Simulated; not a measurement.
# ZnSe (F-43m): V_Zn, q = +1

How does the lattice of ZnSe (F-43m) respond to V_Zn at charge +1, and which states lie at the filling edge? The model is a cell of 54 host atoms with 1 Zn taken out.

Method: plane-wave PAW DFT, r2SCAN; relaxation and single points of a defect supercell at fixed charge in a uniform background.

## (1) Starting point

The cell holds 53 atoms: 26 Zn and 27 Se. Its edges and angles: a = 12.017 Å, b = 12.017 Å, c = 12.017 Å, α = 60.0°, β = 60.0°, γ = 60.0°. It derives from ZnSe (space group F-43m). Nearest the centre at fractional (0.333, 0.667, 0.667): Se30 at 2.45 Å, Se34 at 2.45 Å, Se35 at 2.45 Å, Se18 at 2.45 Å, Zn50 at 4.01 Å, Zn46 at 4.01 Å, Zn52 at 4.01 Å, Zn29 at 4.01 Å. The cell carries charge +1.

The host's dielectric constants go in as inputs: 7.48 for the electrons alone, 10.54 with the ions, computed on the host (DFPT, PBEsol, on the r2SCAN cell), and a cell off the functional's own equilibrium shifts the ionic part.

The cell's shortest repeat is 12.0 Å.

The run is spin-polarised, with the moment locked to 1 μB.

## (2) Relaxation, r2SCAN

Each atom starts 0.05 Å or so off its site in a random direction: a symmetric start keeps its symmetry, and would miss off-centre moves and Jahn–Teller distortions. Forces are taken at one point at (¼, ¼, ¼). The cell holds 1 electron fewer than the neutral one, with a uniform background that keeps it neutral on the whole. The electron count is odd, so at least one spin is unpaired; this run locks the moment at 1 μB.

qp1_M1.relax/input.yaml reads:

```yaml
crystal:
  lattice:
    - [0.0, 8.4973275, 8.4973275]
    - [8.4973275, 0.0, 8.4973275]
    - [8.4973275, 8.4973275, 0.0]
  atoms:
    - { symbol: Zn, position: [0.0, 0.0, 0.0] }
    - { symbol: Se, position: [0.08333333, 0.08333333, 0.08333333] }
    - { symbol: Zn, position: [0.0, 0.0, 0.33333333] }
    - { symbol: Se, position: [0.08333333, 0.08333333, 0.41666667] }
    - { symbol: Zn, position: [0.0, 0.0, 0.66666667] }
    - { symbol: Se, position: [0.08333333, 0.08333333, 0.75] }
    - { symbol: Zn, position: [0.0, 0.33333333, 0.0] }
    - { symbol: Se, position: [0.08333333, 0.41666667, 0.08333333] }
    - { symbol: Zn, position: [0.0, 0.33333333, 0.33333333] }
    - { symbol: Se, position: [0.08333333, 0.41666667, 0.41666667] }
    - { symbol: Zn, position: [0.0, 0.33333333, 0.66666667] }
    - { symbol: Se, position: [0.08333333, 0.41666667, 0.75] }
    - { symbol: Zn, position: [0.0, 0.66666667, 0.0] }
    - { symbol: Se, position: [0.08333333, 0.75, 0.08333333] }
    - { symbol: Zn, position: [0.0, 0.66666667, 0.33333333] }
    - { symbol: Se, position: [0.08333333, 0.75, 0.41666667] }
    - { symbol: Zn, position: [0.0, 0.66666667, 0.66666667] }
    - { symbol: Se, position: [0.08333333, 0.75, 0.75] }
    - { symbol: Zn, position: [0.33333333, 0.0, 0.0] }
    - { symbol: Se, position: [0.41666667, 0.08333333, 0.08333333] }
    - { symbol: Zn, position: [0.33333333, 0.0, 0.33333333] }
    - { symbol: Se, position: [0.41666667, 0.08333333, 0.41666667] }
    - { symbol: Zn, position: [0.33333333, 0.0, 0.66666667] }
    - { symbol: Se, position: [0.41666667, 0.08333333, 0.75] }
    - { symbol: Zn, position: [0.33333333, 0.33333333, 0.0] }
    - { symbol: Se, position: [0.41666667, 0.41666667, 0.08333333] }
    - { symbol: Zn, position: [0.33333333, 0.33333333, 0.33333333] }
    - { symbol: Se, position: [0.41666667, 0.41666667, 0.41666667] }
    - { symbol: Zn, position: [0.33333333, 0.33333333, 0.66666667] }
    - { symbol: Se, position: [0.41666667, 0.41666667, 0.75] }
    - { symbol: Zn, position: [0.33333333, 0.66666667, 0.0] }
    - { symbol: Se, position: [0.41666667, 0.75, 0.08333333] }
    - { symbol: Zn, position: [0.33333333, 0.66666667, 0.33333333] }
    - { symbol: Se, position: [0.41666667, 0.75, 0.41666667] }
    - { symbol: Se, position: [0.41666667, 0.75, 0.75] }
    - { symbol: Zn, position: [0.66666667, 0.0, 0.0] }
    - { symbol: Se, position: [0.75, 0.08333333, 0.08333333] }
    - { symbol: Zn, position: [0.66666667, 0.0, 0.33333333] }
    - { symbol: Se, position: [0.75, 0.08333333, 0.41666667] }
    - { symbol: Zn, position: [0.66666667, 0.0, 0.66666667] }
    - { symbol: Se, position: [0.75, 0.08333333, 0.75] }
    - { symbol: Zn, position: [0.66666667, 0.33333333, 0.0] }
    - { symbol: Se, position: [0.75, 0.41666667, 0.08333333] }
    - { symbol: Zn, position: [0.66666667, 0.33333333, 0.33333333] }
    - { symbol: Se, position: [0.75, 0.41666667, 0.41666667] }
    - { symbol: Zn, position: [0.66666667, 0.33333333, 0.66666667] }
    - { symbol: Se, position: [0.75, 0.41666667, 0.75] }
    - { symbol: Zn, position: [0.66666667, 0.66666667, 0.0] }
    - { symbol: Se, position: [0.75, 0.75, 0.08333333] }
    - { symbol: Zn, position: [0.66666667, 0.66666667, 0.33333333] }
    - { symbol: Se, position: [0.75, 0.75, 0.41666667] }
    - { symbol: Zn, position: [0.66666667, 0.66666667, 0.66666667] }
    - { symbol: Se, position: [0.75, 0.75, 0.75] }
  host:
    repeats: [3, 3, 3]
    atoms:
      - { symbol: Zn, position: [0.0, 0.0, 0.0] }
      - { symbol: Se, position: [0.25, 0.25, 0.25] }
total_charge: 1
basis:
  ecutwfc: 500
  xc_grid: 2
hamiltonian:
  xc: r2scan
  pseudopotentials: { kind: paw, paw: { folder: soft_1 } }
kpoints:
  mp_grid: { grid: [1, 1, 1], shift: [0.25, 0.25, 0.25] }
magnetization:
  spin_polarized: true
  initial_magnetization: 1
  spin_locking: { lock_magnetization: hard }
scf:
  occupations: { method: fixed }
  max_iter: 100
output:
  forces: true
  charged_corrections:
    epsilon: 7.48
    static_epsilon: 10.54
    defect_position: [0.333333, 0.666667, 0.666667]
relax:
  f_tol: 0.02
  max_steps: 80
  random_displacement: { amplitude: 0.05, seed: 4561 }
checkpoint:
  write: "../qp1_M1.relax.run"
  compress: false
  write_wavefunctions: true
  write_every: 100000
```

Launch:

```console
$ dft run input.yaml --threads 6 --pin off --max-ram 37683MiB --backend cuda --events-out ev --progress --plain --runs-dir out
```

Numbers of over 12 decimals in the logs are rounded to 6 here.

Output:

```text
[... repeated set-up lines and file paths are left out, and long positions are rounded to six places ...]
Warning: This run holds its total moment fixed (magnetization.spin_locking.lock_magnetization: hard) and mixes its density by anderson or broyden (scf.mixing.algorithm, typed or taken by auto). [...]
Engine: dft, x86_64-unknown-linux-gnu
Pseudopotentials: kind: paw
Pseudopotential: Zn, paw, valence charge 12, recommended cutoff 500 eV (meta_gga), soft_1/Zn.paw
Pseudopotential: Se, paw, valence charge 16, recommended cutoff 500 eV (meta_gga), soft_1/Se.paw
Functional definition: r2SCAN
  parameter k0 = 0.174
  parameter k1 = 0.065
  parameter a1 = 4.9479
  exchange = r2scan_x(k0 = k0, k1 = k1, a1 = a1)
  correlation = r2scan_c
device memory: the entry about to start is reckoned to put 10.1 GiB on a device that reports 70.6 GiB free
GPU FFT provider: cuFFT
GPU libraries: cuBLAS 13.8.2, cuFFT 12.4.0, cuSOLVER 12.3.4
Crystal: 53 atoms, lattice volume = 1227.092 Å³
Basis set: ecut = 500 eV, 30923 PW (Γ), exchange–correlation on 180×180×180 points (8 copies of the dense FFT grid, shifted against one another)
Bands: 447, of which v1, the nominal top of the filled ones, is band 372 counted from 1 (371 counted from 0)
Symmetry: 1 space group operations
k-points: 1
Non-local potential: Zn, projectors of the file, l = 0: 2, l = 1: 2, l = 2: 3, l = 3: 1
Non-local potential: Se, projectors of the file, l = 0: 2, l = 1: 2, l = 2: 3, l = 3: 1
PAW form: soft (Blöchl's): semilocal exchange-correlation on the pseudo side does not see the compensation charge
PAW frozen core: Zn, regenerated for the run's functional (the file was generated under x = pbe(κ = 0.804, μ = 0.219515), c = pbe(β = 0.066725))
PAW frozen core: Se, regenerated for the run's functional (the file was generated under x = pbe(κ = 0.804, μ = 0.219515), c = pbe(β = 0.066725))
PAW one-centre angular grid: Zn, 590 points (default); XC on 160 Gauss nodes
PAW one-centre angular grid: Se, 590 points (default); XC on 160 Gauss nodes
Initial density: superposition of atomic densities (chi_scale 0.1, normalization cell, long waves kept (reshape's long-wave potential 0.19 eV rms))
Starting moments: Σ|m| = 1 μB on 53 of 53 sites
Initial wavefunctions: pseudopotential atomic-orbital guess
GPU buffer pool allocated for 729000 grid points (all kernels)
GPU transforms: local potential and band sums: pruned to the plane-wave sphere, on 90×90×90
Functional: x = r2scan, c = r2scan; τ floored in thin density (d = 2e-4 eV/Å³)
SCF iter   1: F=—  HF=-234432.283892 eV  |F-HF|=—  |Δ(HF+E_count)|=         —  Δρ=3.90e-2 (↑3.72e-2 ↓3.90e-2)  dr2=4.40e1  dr2_τ=4.82e-2  dr2_m=8.72e-2  M=1.000 μB ∫|m|=1.026 μB  β_m=1.20  ethr=3.10e-3  ⟨swp⟩=4.0  Hψ=2974  notcnv=0  defer=142
preconditioner: auto → Resta (q_TF=auto, 2.509 Å⁻¹)  ε∞=4.2  [insulator: Δε(μ)=0.020 eV  Ē_g=12.871 eV  n_scr=330 (ndim 8)  ℏωp=23.1 eV  f_vac=0.062  ε∞_Penn≈4.2]
spin=Collinear: Resta preconditioning applied to the charge; magnetization (m = ρ↑ − ρ↓) channel mixes plain (no charge-response kernel on spin).
SCF iter   2: F=—  HF=-234424.010578 eV  |F-HF|=—  |Δ(HF+E_count)|=    8.27e0  Δρ=1.92e-2 (↑1.92e-2 ↓1.90e-2)  dr2=1.15e1  dr2_τ=2.03e-2  dr2_m=7.79e-3  M=1.000 μB ∫|m|=1.512 μB  β_m=1.20  ethr=3.10e-3  ⟨swp⟩=2.0  Hψ=1422  notcnv=0  defer=140  κ⁻¹=1.0e0(r=1)
SCF iter   3: F=—  HF=-234422.043045 eV  |F-HF|=—  |Δ(HF+E_count)|=    1.97e0  Δρ=7.38e-3 (↑7.36e-3 ↓7.38e-3)  dr2=1.95e0  dr2_τ=5.72e-3  dr2_m=7.43e-3  M=1.000 μB ∫|m|=1.787 μB  β_m=1.20  ethr=1.55e-3  ⟨swp⟩=2.0  Hψ=1179  notcnv=0  defer=147  κ⁻¹=1.0e-1(r=2)
SCF iter   4: F=—  HF=-234421.790997 eV  |F-HF|=—  |Δ(HF+E_count)|=   2.52e-1  Δρ=4.28e-3 (↑3.98e-3 ↓4.28e-3)  dr2=7.44e-1  dr2_τ=1.58e-3  dr2_m=7.31e-3  M=1.000 μB ∫|m|=1.786 μB  β_m=1.20  ethr=2.63e-4  ⟨swp⟩=2.5  Hψ=1441  notcnv=0  defer=147  κ⁻¹=1.1e-2(r=3)
SCF iter   5: F=—  HF=-234421.904816 eV  |F-HF|=—  |Δ(HF+E_count)|=   1.14e-1  Δρ=2.46e-3 (↑2.46e-3 ↓2.44e-3)  dr2=3.29e-1  dr2_τ=4.63e-4  dr2_m=9.58e-4  M=1.000 μB ∫|m|=1.777 μB  β_m=1.20  ethr=1.00e-4  ⟨swp⟩=2.0  Hψ=1190  notcnv=0  defer=147  κ⁻¹=3.0e-3(r=4)
SCF iter   6: F=—  HF=-234422.019938 eV  |F-HF|=—  |Δ(HF+E_count)|=   1.15e-1  Δρ=1.88e-3 (↑1.60e-3 ↓1.88e-3)  dr2=2.90e-1  dr2_τ=6.78e-4  dr2_m=4.45e-3  M=1.000 μB ∫|m|=1.621 μB  β_m=1.20  ethr=4.42e-5  ⟨swp⟩=3.0  Hψ=1193  notcnv=0  defer=147  κ⁻¹=7.9e-4(r=5)
SCF iter   7: F=—  HF=-234422.024964 eV  |F-HF|=—  |Δ(HF+E_count)|=   5.03e-3  Δρ=1.23e-3 (↑1.23e-3 ↓1.16e-3)  dr2=5.07e-2  dr2_τ=1.16e-4  dr2_m=1.41e-3  M=1.000 μB ∫|m|=1.596 μB  β_m=1.20  ethr=3.91e-5  ⟨swp⟩=2.0  Hψ=1184  notcnv=0  defer=147  κ⁻¹=3.9e-4(r=6)
SCF iter   8: F=—  HF=-234422.031487 eV  |F-HF|=—  |Δ(HF+E_count)|=   6.52e-3  Δρ=7.23e-4 (↑7.23e-4 ↓6.69e-4)  dr2=3.54e-2  dr2_τ=9.25e-5  dr2_m=1.74e-3  M=1.000 μB ∫|m|=1.584 μB  β_m=1.20  ethr=6.83e-6  ⟨swp⟩=3.0  Hψ=1281  notcnv=0  defer=147  κ⁻¹=1.2e-4(r=7)
SCF iter   9: F=—  HF=-234422.029873 eV  |F-HF|=—  |Δ(HF+E_count)|=   1.61e-3  Δρ=7.64e-4 (↑7.64e-4 ↓4.10e-4)  dr2=2.08e-2  dr2_τ=5.44e-5  dr2_m=1.42e-3  M=1.000 μB ∫|m|=1.659 μB  β_m=1.20  ethr=4.76e-6  ⟨swp⟩=2.0  Hψ=1423  notcnv=0  defer=147  κ⁻¹=8.7e-5(r=8)
SCF iter  10: F=—  HF=-234422.031702 eV  |F-HF|=—  |Δ(HF+E_count)|=   1.83e-3  Δρ=7.50e-4 (↑7.50e-4 ↓3.58e-4)  dr2=2.05e-2  dr2_τ=4.55e-5  dr2_m=1.19e-3  M=1.000 μB ∫|m|=1.665 μB  β_m=1.20  ethr=2.79e-6  ⟨swp⟩=2.0  Hψ=962  notcnv=0  defer=143  κ⁻¹=1.2e-5(r=8)
SCF iter  11: F=—  HF=-234422.032625 eV  |F-HF|=—  |Δ(HF+E_count)|=   9.23e-4  Δρ=5.26e-4 (↑5.26e-4 ↓3.88e-4)  dr2=1.97e-2  dr2_τ=3.39e-5  dr2_m=4.76e-4  M=1.000 μB ∫|m|=1.624 μB  β_m=1.20  ethr=2.76e-6  ⟨swp⟩=2.0  Hψ=1188  notcnv=0  defer=147  κ⁻¹=4.7e-5(r=8)
SCF iter  12: F=—  HF=-234422.032924 eV  |F-HF|=—  |Δ(HF+E_count)|=   2.99e-4  Δρ=2.91e-4 (↑2.91e-4 ↓1.93e-4)  dr2=2.30e-3  dr2_τ=1.16e-5  dr2_m=3.30e-4  M=1.000 μB ∫|m|=1.650 μB  β_m=1.20  ethr=2.65e-6  ⟨swp⟩=2.0  Hψ=1193  notcnv=0  defer=147  κ⁻¹=2.8e-5(r=8)
SCF iter  13: F=—  HF=-234422.031887 eV  |F-HF|=—  |Δ(HF+E_count)|=   1.04e-3  Δρ=2.36e-4 (↑2.36e-4 ↓1.28e-4)  dr2=2.28e-3  dr2_τ=7.05e-6  dr2_m=1.46e-4  M=1.000 μB ∫|m|=1.652 μB  β_m=1.20  ethr=3.10e-7  ⟨swp⟩=2.0  Hψ=1295  notcnv=0  defer=146  κ⁻¹=1.9e-5(r=8)
SCF iter  14: F=—  HF=-234422.031997 eV  |F-HF|=—  |Δ(HF+E_count)|=   1.10e-4  Δρ=1.31e-4 (↑1.31e-4 ↓1.17e-4)  dr2=6.86e-4  dr2_τ=1.52e-6  dr2_m=1.69e-5  M=1.000 μB ∫|m|=1.663 μB  β_m=1.20  ethr=3.07e-7  ⟨swp⟩=2.0  Hψ=1210  notcnv=0  defer=147  κ⁻¹=6.9e-5(r=8)
[...]
SCF iter   4: F=—  HF=-234422.658982 eV  |F-HF|=—  |Δ(HF+E_count)|=   2.45e-8  Δρ=4.59e-6 (↑4.59e-6 ↓2.90e-6)  dr2=5.13e-7  dr2_τ=6.34e-10  dr2_m=1.72e-8  M=1.000 μB ∫|m|=1.575 μB  β_m=1.20  ethr=7.18e-11  ⟨swp⟩=2.0  Hψ=1220  notcnv=0  defer=142  κ⁻¹=3.7e-3(r=3)
SCF iter   5: F=—  HF=-234422.658982 eV  |F-HF|=—  |Δ(HF+E_count)|=   6.98e-8  Δρ=3.20e-6 (↑3.20e-6 ↓2.56e-6)  dr2=3.41e-7  dr2_τ=3.02e-10  dr2_m=4.09e-9  M=1.000 μB ∫|m|=1.575 μB  β_m=1.20  ethr=6.90e-11  ⟨swp⟩=2.0  Hψ=1222  notcnv=0  defer=142  κ⁻¹=2.1e-3(r=4)
SCF iter   6: F=—  HF=-234422.658981 eV  |F-HF|=—  |Δ(HF+E_count)|=   1.69e-7  Δρ=1.41e-6 (↑1.41e-6 ↓9.74e-7)  dr2=3.55e-8  dr2_τ=1.87e-10  dr2_m=1.09e-8  M=1.000 μB ∫|m|=1.574 μB  β_m=1.20  ethr=1.35e-11  ⟨swp⟩=2.0  Hψ=2825  notcnv=0  κ⁻¹=1.1e-3(r=5)
SCF iter   7: F=—  HF=-234422.658981 eV  |F-HF|=—  |Δ(HF+E_count)|=   7.93e-8  Δρ=1.63e-6 (↑1.63e-6 ↓6.90e-7)  dr2=2.35e-8  dr2_τ=2.00e-10  dr2_m=1.05e-8  M=1.000 μB ∫|m|=1.574 μB  β_m=1.20  ethr=4.77e-12  ⟨swp⟩=3.5  Hψ=2273  notcnv=0  κ⁻¹=8.7e-4(r=6)
SCF iter   8: F=—  HF=-234422.658981 eV  |F-HF|=—  |Δ(HF+E_count)|=   3.24e-8  Δρ=1.35e-6 (↑1.35e-6 ↓4.90e-7)  dr2=1.78e-8  dr2_τ=1.13e-10  dr2_m=6.26e-9  M=1.000 μB ∫|m|=1.574 μB  β_m=1.20  ethr=3.16e-12  ⟨swp⟩=3.0  Hψ=2148  notcnv=0  κ⁻¹=7.7e-4(r=7)
SCF iter   9: F=—  HF=-234422.658982 eV  |F-HF|=—  |Δ(HF+E_count)|=   2.31e-8  Δρ=8.71e-7 (↑8.71e-7 ↓3.38e-7)  dr2=9.46e-9  dr2_τ=3.93e-11  dr2_m=2.21e-9  M=1.000 μB ∫|m|=1.574 μB  β_m=1.20  ethr=2.39e-12  ⟨swp⟩=3.0  Hψ=2271  notcnv=0  κ⁻¹=1.8e-4(r=8)
SCF iter  10: F=-234422.658982 eV  HF=-234422.658982 eV  |F-HF|=2.04e-10  |Δ(HF+E_count)|=   1.11e-8  Δρ=2.59e-7 (↑2.59e-7 ↓2.22e-7)  dr2=2.11e-9  dr2_τ=3.91e-12  dr2_m=4.35e-11  M=1.000 μB ∫|m|=1.574 μB  ethr=1.27e-12  ⟨swp⟩=3.0  Hψ=2273  notcnv=0
SCF 9 converged in 10 iterations: F = -234422.658982 eV  dr2 = 2.11e-9
relax step   9: F+E_penalty+E_count = -234422.65898151 eV  Δ(F+E_penalty+E_count) = -1.455e-6 eV  max|allowed force component| = 6.466e-4 eV/Å  Δτ_max = 0.0002 Å  (10 SCF iters, accepted)
NSCF: frozen V_eff on 1 k-points
the band table was solved once a step of the walk had ended and its energy, with any forces and stress, was formed, with the checks that follow a solve (4149 applications of the Hamiltonian). They found nothing against the state; [...]
iter 1 solved again at ethr=1.00e-12 eV; its pass at ethr=3.10e-3 eV (dr2=2.26e-9 eV) is discarded
SCF iter   1: F=—  HF=-234422.658982 eV  |F-HF|=—  |Δ(HF+E_count)|=         —  Δρ=2.59e-7 (↑2.59e-7 ↓2.22e-7)  dr2=2.11e-9  dr2_τ=3.92e-12  dr2_m=4.45e-11  M=1.000 μB ∫|m|=1.574 μB  β_m=1.20  ethr=1.00e-12  ⟨swp⟩=2.0  Hψ=3135  notcnv=0
SCF iter   2: F=-234422.658982 eV  HF=-234422.658982 eV  |F-HF|=8.73e-11  |Δ(HF+E_count)|=  4.95e-10  Δρ=2.30e-7 (↑2.30e-7 ↓1.80e-7)  dr2=1.55e-9  dr2_τ=3.01e-12  dr2_m=4.06e-11  M=1.000 μB ∫|m|=1.574 μB  ethr=1.00e-12  ⟨swp⟩=2.0  Hψ=1415  notcnv=0
SCF 10 converged in 2 iterations: F = -234422.658982 eV  dr2 = 1.55e-9
NSCF: frozen V_eff on 1 k-points
the band table was solved once a step of the walk had ended and its energy, with any forces and stress, was formed, with the checks that follow a solve (3132 applications of the Hamiltonian). They found nothing against the state; [...]
SCF converged after 2 iterations
Stability not checked: this state was not tested for a lower state beside it, because the mixer in use, unlike msr1, does not test its closes by its own steps (another_mixer; see scf.mixing.algorithm and scf.lower_state_search)
Magnetization: 1.0000 μB (372.0000 up, 371.0000 down)
Absolute magnetization: 1.5853 μB (∫|ρ↑−ρ↓|, with the PAW one-centre terms)
Spin contamination: 0.1111 ħ² per cell (⟨S²⟩ above its minimum at these occupations)
Per-site moments (μB) at R_I (Å): [(-0.000837798, 1.010111), (-0.00183469, 1.010111), (-0.000526569, 1.008303), [... 50 left out ...]
Free energy (F): -234422.658982 eV
Harris-Foulkes:  -234422.658982 eV  (|F-HF|=8.73e-11)
Internal energy: -234422.658982 eV  (E = F + TS)
E sigma→0 (E₀):  -234422.658982 eV
Fermi energy:    5.984514 (↑ 5.984514, ↓ 5.788458) eV
--- Per-component energies (eV) ---
  E_band       = -11133.438303
  E_kinetic    = 6779.950242
  E_local      = -129771.230589  (includes V_loc(G=0)·N_el)
  E_nonlocal   = 11926.406570
  E_hartree    = 60209.061788
  E_xc         = -3982.308861
  E_vxc        = -3933.073896  (∫ρ·V_xc dr)
  E_paw        = -107652.886417  (= ΣΔE_a)
  E_vpaw       = -16750.276785  (= ΣTr[D̂ρ^β])
  E_aug_tail   = 0.001849  (compensation charges beyond the density's cutoff)
  E_vtau       = 196.660624  (kinetic-family band-sum trace: ∫τ·v_τ [+ j·A + Jᵃ·Aᵃ] dr)
  E_ewald      = -71879.257005
  E_core_change = -52.396559  (= ΣΔE_core)
  E_smearing   = -0.000000  (= −TS)
  E_closure    = 0.000000  (closes the sum)
  E_deformation_potential = 12.062926  (in the stress; not in F)
  Σ components = -234422.658982   (vs F -234422.658982, Δ=0.00e0)
--- Forces (eV/Å), atoms counted from 1 ---
  atom   1  Zn     0.00000244    -0.00006789     0.00020049
  atom   2  Se     0.00005962    -0.00000813    -0.00023729
  [... 14 atoms left out ...]
  atom  17  Zn     0.00006545    -0.00010085     0.00015200
  atom  18  Se    -0.00006464     0.00017836    -0.00026636
  [... 10 atoms left out ...]
  atom  29  Zn    -0.00007108    -0.00000988     0.00015946
  atom  30  Se     0.00029977     0.00021852    -0.00021778
  [... 2 atoms left out ...]
  atom  33  Zn    -0.00001470    -0.00018232     0.00011365
  atom  34  Se    -0.00014345    -0.00008536    -0.00012515
  atom  35  Se    -0.00009572     0.00045711    -0.00064397
  [... 10 atoms left out ...]
  atom  46  Zn     0.00007804    -0.00010351     0.00023302
  [... 3 atoms left out ...]
  atom  50  Zn    -0.00005534    -0.00008198     0.00018403
  [... 1 atom left out ...]
  atom  52  Zn    -0.00005948    -0.00038898     0.00046913
  [... 1 atom left out ...]
  max |Σ_I F_I| component: 2.86e-4 eV/Å
--- Charged-cell corrections in eV (Makov–Payne, q = +1.000 e, ε = 10.540) ---
  F (periodic)     = -234422.658982  (uncorrected; the corrections below are reported, never added to it)
  E_corr1          = +0.184287  (monopole, q²α_M/2εL)
  F Makov-Payne    = -234422.474694  (F + E_corr1; no measured alignment; for a localised charge, not one spread in a band: unchecked)
  no potential alignment in this run, which stands beside a crystal: run the host's input off dft write-host-input, and read the two finished runs by dft place-levels (neither reads a slab, a wire or a sheet, whose cell leaves a vacuum)
--- Band table (eV) ---
  k-point 0 ↑: bands = ["-41.7954", "-41.7932", "-41.7859", "-41.7837", [... 439 left out ...] "14.1367", "14.1523", "14.1527", "14.2565"]
  k-point 0 ↓: bands = ["-41.7842", "-41.7812", "-41.7765", "-41.7736", [... 439 left out ...] "14.1448", "14.1604", "14.1622", "14.2651"]
--- Relaxed structure (9 steps of the walk, 8 accepted, 0 SCFs on fresh bases) ---
  F+E_penalty+E_count = -234422.65898151 eV   max|allowed force component| = 6.466e-4 eV/Å
  atoms:
    - { symbol: Zn, position: [0.001094, -0.000346, -0.000588] }
    - { symbol: Se, position: [0.082877, 0.083581, 0.083267] }
    [... 14 atoms left out ...]
    - { symbol: Zn, position: [-0.000413, 0.669151, 0.668904] }
    - { symbol: Se, position: [0.082620, 0.750138, 0.749908] }
    [... 10 atoms left out ...]
    - { symbol: Zn, position: [0.335005, 0.333257, 0.668689] }
    - { symbol: Se, position: [0.415410, 0.417412, 0.749169] }
    [... 2 atoms left out ...]
    - { symbol: Zn, position: [0.335039, 0.668970, 0.333037] }
    - { symbol: Se, position: [0.415481, 0.749472, 0.417126] }
    - { symbol: Se, position: [0.406500, 0.741972, 0.741544] }
    [... 10 atoms left out ...]
    - { symbol: Zn, position: [0.663010, 0.336154, 0.668247] }
    [... 3 atoms left out ...]
    - { symbol: Zn, position: [0.663050, 0.668437, 0.335968] }
    [... 1 atom left out ...]
    - { symbol: Zn, position: [0.652652, 0.672044, 0.671974] }
    [... 1 atom left out ...]
```

Wall time 33 s (1 × NVIDIA H100 80GB HBM3 with 6 threads of AMD EPYC 7R13 (Zen 3), shared host); peak memory 3.3 GiB; 62 s of CPU time.

Relaxation path:

```csv
step,energy less that of the first step (eV),largest force component (eV/Å)
1,0.0000,0.6539
2,-0.5140,0.3273
3,-0.6170,0.1172
4,-0.6254,0.0336
5,-0.6210,0.0679
6,-0.6268,0.0093
7,-0.6269,0.0043
8,-0.6269,0.0010
9,-0.6269,0.0006
```

Relaxation step 5 was tried and not accepted.

The atoms that moved most (Å, from the sites as typed, ahead of the random displacement, the mean shift of all atoms taken out):

```csv
atom,dx,dy,dz,length
Se35,-0.140,-0.151,-0.149,0.254
Zn31,-0.077,-0.065,0.088,0.134
Zn23,-0.077,0.087,-0.066,0.134
Zn52,0.091,-0.067,-0.068,0.132
Zn17,0.040,0.023,0.023,0.052
Zn33,0.017,0.019,0.039,0.047
Zn29,0.017,0.039,0.019,0.046
Zn21,-0.012,0.040,-0.011,0.043
```

The largest force component ends at 0.0006 eV/Å, within the tolerance of 0.02 eV/Å. The energy fell by 0.63 eV, counted from the randomly displaced start.

Neighbours of the ideal centre at the end:

```csv
atom,distance (Å)
Se35,2.192
Se30,2.446
Se34,2.449
Se18,2.460
Zn31,3.901
Zn23,3.902
Zn52,3.903
Zn46,3.967
Zn50,3.968
Zn25,3.968
Zn21,3.971
Zn13,3.973
Zn5,3.974
Zn17,3.982
Zn29,3.985
Zn33,3.985
```

[end of part 1 of 2]

[Logs are printed without paths, hosts, clocks, repeated set-up lines and the standing remarks that a program may print on its own settings, such as how far it seeks lower states.]

[Hosts, paths, dates, database ids (printed as entryN), source tags and the programs' standing remarks are cut or masked in the printed files.]

[A defect's name tells the site on which it was built; relaxed atoms can leave that site.]

[For some hosts the program warned that the k-mesh of the response run may be too coarse for force constants and the static dielectric constant; such warnings are not shown here.]
